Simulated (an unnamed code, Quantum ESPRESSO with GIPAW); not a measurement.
# Shieldings and field gradients in ScHO2, part 2 of 2

The task is to compute NMR shifts of ScHO2 site by site and to simulate its spectra.

Quantum ESPRESSO with GIPAW; PBEsol.

So far. Step 3 (Shieldings): In this run the largest span is that of O(1) (site symmetry m), with principal values -31.5, 114.6 and 115.1 ppm. On H the most shielded direction lies along its short bond to O.

## (4) Quadrupolar couplings

Level of this step: DFT, PBEsol, plane-wave PAW, default files, scalar-relativistic, field gradients (unnamed code).

2H, 17O and 45Sc have a quadrupole moment, which couples to the field gradient and broadens the lines. The gradient is a property of the ground-state density and needs no response; it is taken from a second code that counts the whole PAW charge. C_Q = eQV_zz/h, with Q = 0.00285783 barn for 2H, -0.02558 barn for 17O, -0.22 barn for 45Sc.

This step: DFT, PBEsol, plane-wave PAW, default files (PAW set soft_2), scalar-relativistic, field gradients (unnamed code), on the same atoms.

File input.yaml:

```yaml
crystal:
  lattice:
    - [1.62856851, -6.45357057, 0.0]
    - [1.62856851, 6.45357057, 0.0]
    - [0.0, 0.0, 4.03634474]
  atoms:
    - { symbol: Sc, position: [0.6763018134, 0.3236981866, 0.2503854838] }
    - { symbol: Sc, position: [0.3236981866, 0.6763018134, 0.7503854838] }
    - { symbol: O, position: [0.069553513, 0.930446487, 0.2462804768] }
    - { symbol: O, position: [0.930446487, 0.069553513, 0.7462804768] }
    - { symbol: O, position: [0.28393677, 0.71606323, 0.2496817156] }
    - { symbol: O, position: [0.71606323, 0.28393677, 0.7496817156] }
    - { symbol: H, position: [0.0158485656, 0.9841514344, 0.0642533338] }
    - { symbol: H, position: [0.9841514344, 0.0158485656, 0.5642533338] }
kpoints:
  mp_grid: { grid: [6, 6, 5] }
scf:
  occupations: { method: fixed }
hamiltonian:
  xc: pbesol
output:
  forces: false
  stress: false
  efg:
    quadrupole_moments_barn: { Sc: -0.22, O: -0.02558, H: 0.00285783 }
  write_density: true
  write_potential: true
  elf: true
  volumetric_format: npy
```

Launch:

```bash
$ dft run input.yaml --threads 4 --pin off --max-ram 8192MiB --backend cpu --events-out ev --progress --plain --runs-dir out
```

The program printed:

```text
[... set-up, SCF cycles and energies left out ...]
--- PAW observables at the nuclei: V_zz in 10²¹ V/m², potentials from the cell's mean, atoms counted from 1 ---
  atom   1  Sc V_zz =    +1.603314   η = 0.6243   by run symmetry: allowed   C_q = -8.5290 MHz
  atom   2  Sc V_zz =    +1.603314   η = 0.6243   by run symmetry: allowed   C_q = -8.5290 MHz
  atom   3  O  V_zz =    +8.370001   η = 0.0406   by run symmetry: allowed   C_q = -5.1770 MHz
  atom   4  O  V_zz =    +8.370001   η = 0.0406   by run symmetry: allowed   C_q = -5.1770 MHz
  atom   5  O  V_zz =    -0.315613   η = 0.3209   by run symmetry: allowed   C_q = +0.1952 MHz
  atom   6  O  V_zz =    -0.315613   η = 0.3209   by run symmetry: allowed   C_q = +0.1952 MHz
  atom   7  H  V_zz =    +2.746222   η = 0.0044   by run symmetry: allowed   C_q = +0.1898 MHz
  atom   8  H  V_zz =    +2.746222   η = 0.0044   by run symmetry: allowed   C_q = +0.1898 MHz
--- Band table (eV; the first three rows and the last of 39) ---
  k-point 0: bands = ["-41.6159", "-41.5512", "-20.5938", "-20.4614", "-20.3294", "-20.2683", "-20.2504", "-20.1550", "-12.5751", "-11.3429", "-10.8227", "-10.3540", "-0.1902", "0.3966", "2.3029", "2.3600", "2.9271", "3.3066", "3.4556", "4.2625", "4.4334", "4.6634", "5.0542", "5.2317", "9.8904", "9.9898", "10.1728", "10.6854", "11.1540", "11.3138", "11.4202", "12.1234"]
  k-point 1: bands = ["-41.6088", "-41.5565", "-20.6213", "-20.5477", "-20.2926", "-20.2631", "-20.2564", "-20.1647", "-12.4540", "-11.4589", "-10.6339", "-10.2330", "-0.2712", "0.2668", "1.9919", "2.8351", "2.9470", "3.2877", "3.4198", "4.1857", "4.4130", "4.5600", "4.6752", "4.8185", "9.9405", "10.1438", "10.4006", "10.9334", "11.0615", "11.2172", "11.3485", "12.2545"]
  k-point 2: bands = ["-41.5911", "-41.5711", "-20.6700", "-20.6528", "-20.2718", "-20.2716", "-20.2263", "-20.1913", "-12.1436", "-11.7645", "-10.2606", "-10.0927", "-0.2750", "-0.0351", "2.1290", "3.0358", "3.0516", "3.1896", "3.2454", "3.3955", "4.3191", "4.3915", "4.4917", "4.5209", "9.8906", "10.0091", "10.9313", "11.0397", "11.0488", "11.2826", "12.4530", "12.5860"]
  k-point 38: bands = ["-41.5911", "-41.5711", "-20.6707", "-20.6551", "-20.2713", "-20.2690", "-20.2264", "-20.1912", "-12.1133", "-11.7930", "-10.2548", "-10.1085", "-0.1040", "0.0912", "2.0498", "2.7182", "2.9204", "3.0154", "3.0723", "3.2763", "4.2574", "4.5336", "4.7116", "4.8995", "9.7753", "10.0241", "10.9311", "11.0744", "11.1546", "11.3155", "12.6781", "13.0754"]

[the lines on potentials at the nuclei are left out]
```

The job ended after 1.8 s (4 threads of Intel Xeon 6975P-C (Granite Rapids), shared host; peak memory 0.44 GiB).

gipaw.x (job efg) gives them too; on PAW files it lacks the augmentation charge of neighbouring atoms. V_zz in 10²¹ V/m²:

```csv
site,unnamed code,gipaw.x,"η_Q, first","η_Q, second"
Sc,1.603,1.801,0.62,0.60
O(1),8.370,8.262,0.04,0.08
O(2),-0.316,0.165,0.32,0.80
H,2.746,3.737,0.00,0.00
```

Among gradients over 0.05 the ratio is farthest from one on O(2), even in sign; the first column is used below.

Among nuclei of half-integer spin the second-order effect is largest for 17O on O(1) (spin 5/2, C_Q -5.18 MHz): at 9.4 T it moves the centre of gravity of the MAS line by -55 ppm from δ_iso, and by a quarter of that at twice the field, by δ_Q = −(3/40)(C_Q/ν0)²(1 + η²/3)[I(I+1) − 3/4]/[I²(2I−1)²] × 10⁶ ppm with ν0 = 54.3 MHz.

## (5) NMR parameters by site

A shielding is counted from the bare nucleus and a shift from a reference compound, with the opposite sign. A fitted line does better than one reference, as its slope takes up part of the functional's error. For ¹H and ⁷Li, with little paramagnetic shielding, slope and scatter come mostly from geometry, vibration and the shape term.

Reference lines, from the same functional and files: 1H: δ = (29.71 − σ) / 1.204, zero at TMS, fitted to 11 measured values, from Ca(BH4)2, Ca(OH)2, CsH2PO4, LiBH4, LiH, MgH2, NaH, NaOH and NH4H2PO4, with a scatter of 0.61 ppm r.m.s., with σ taken with the shape term of a sphere (5.1 ppm here). Kinds of site that fitted badly were split off after the misses were seen, so the scatter is that of the points kept.

Covalently bonded atoms count as neighbours within 1.18 times the sum of their radii. Otherwise a cation's neighbours lie within 1.2 times its shortest bond (1.3 for large cations, each anion's radius taken off where they differ), and an anion's are the cations that count it.

```
site  atom no.  atoms in cell                       surroundings     bonds (Å)  δ_iso (ppm)  C_Q (MHz)   η_Q
  Sc         1              2                               ScO6  2.08 to 2.14            -      -8.53  0.62
O(1)         3              2             hydroxyl; 3 neighbours  1.01 to 2.13            -      -5.18  0.04
O(2)         5              2                       bound to Sc4  2.08 to 2.14            -       0.20  0.32
   H         7              2  bound to O, H bond to O at 1.69 Å         1.010         8.03      0.190  0.00
```

By surroundings the O shieldings are 4-coordinate: -202.2; hydroxyl: 66.1 ppm.

Simulated spectrum, 1H MAS at 62.5 kHz, 18.8 T (800.5 MHz), lines broadened by 0.5 ppm; rigid lattice, with dipolar and J couplings left out: a single narrow line at 8.03 ppm.

Simulated spectrum: 17O fast MAS, 11.7 T (67.6 MHz), central transition to second order, lines broadened by 5.1 ppm; the axis counts ppm from the isotropic position of O(1), as −Δσ; rigid lattice, with dipolar and J couplings and satellite transitions left out.

offset (ppm), intensity and a bar:
```
      303       0.00 
      290       0.00 
      276       0.02 #
      268       1.00 ##############################
      263       0.11 ###
      251       0.00 
      238       0.00 
      225       0.00 
      212       0.00 
      199       0.00 
      186       0.00 
      174       0.00 
      161       0.00 
      147       0.00 
      134       0.00 
      122       0.00 
      109       0.00 
       96       0.00 
       83       0.00 
       70       0.00 
       57       0.00 
       45       0.00 
       32       0.00 
       18       0.00 
        5       0.00 
       -7       0.01 
      -14       0.19 ######
      -20       0.12 ####
      -33       0.09 ###
      -46       0.10 ###
      -54       0.15 #####
      -59       0.04 #
      -72       0.01 
      -84       0.01 
      -97       0.00 
     -111       0.00 
     -123       0.00
```

Most prominent maxima (ppm: height): 268: 1.00, -14: 0.19, -54: 0.15.

## (6) Other settings and structures

Each row names what was changed: another mesh tests the sampling of the zone; another functional shows how far the paramagnetic term hangs on the exchange-correlation form.

Changes of σ_iso (ppm) against the run above (PBEsol, cutoffs 60 and 410 Ry, mesh 6×6×5).

```csv
run,f-sum miss,Sc,O(1),O(2),H
mesh 7×7×6,0.013,-0.0,+0.1,-0.1,+0.01
LDA,0.017,-23.7,-12.5,-18.8,-0.35
```

The largest move is -23.7 ppm, on Sc, from LDA.

## (7) Outcome

| Item | Value |
| --- | --- |
| 1H shift | 8.03 ppm |
| 2H size of C_Q | 0.190 MHz |
| 17O shielding without shape term | -202.2, 66.1 ppm |
| 17O size of C_Q | 0.20, 5.18 MHz |
| 45Sc shielding without shape term | 684 ppm |
| 45Sc size of C_Q | 8.53 MHz |

What this shows: 1H has one site (bound to O, H bond to O at 1.69 Å), with isotropic shift 8.03 ppm. Going to mesh 7×7×6 changes no isotropic shielding by more than 0.15 ppm, so the main run is converged in that respect. A higher cutoff was not carried through on these files. The largest change with the functional is 23.7 ppm in absolute shielding; part of that drops out once each functional has its own reference line. Semilocal functionals place the empty 3d states of Sc too low, which is known to deshield neighbouring O too much. Hydrogen's values are less sure: spans of ¹H carry errors of some ppm on PAW files, the bulk susceptibility matters on its narrow scale, and it is treated as a fixed classical nucleus at 0 K. In PBE checks against another PAW code, field gradients made this way came out 2 to 6 % larger on O (three silicas and corundum) and 10 % smaller on Al (corundum alone). This build of gipaw.x prints that it is not audited and that its numbers are no references by themselves. It also reports spline_ps as false although the input sets it; why was not traced. pw.x warned of eigenvalues not converged in some cycles of 2 ground-state runs, which then met the threshold.

[Banner, clock, file and message-heading lines were taken out of the pw.x and gipaw.x logs.]

[Logs are printed without paths, hosts, clocks, repeated set-up lines and the standing remarks that a program may print on its own settings, such as how far it seeks lower states.]

[Hosts, paths, dates, database ids (printed as entryN), source tags and the programs' standing remarks are cut or masked in the printed files.]

[Where no reference line passes its bar on scatter, no shift is given, so a measured shift of this compound may stand uncompared.]

[This study's Quantum ESPRESSO runs used a patched development version (8.0dev).]
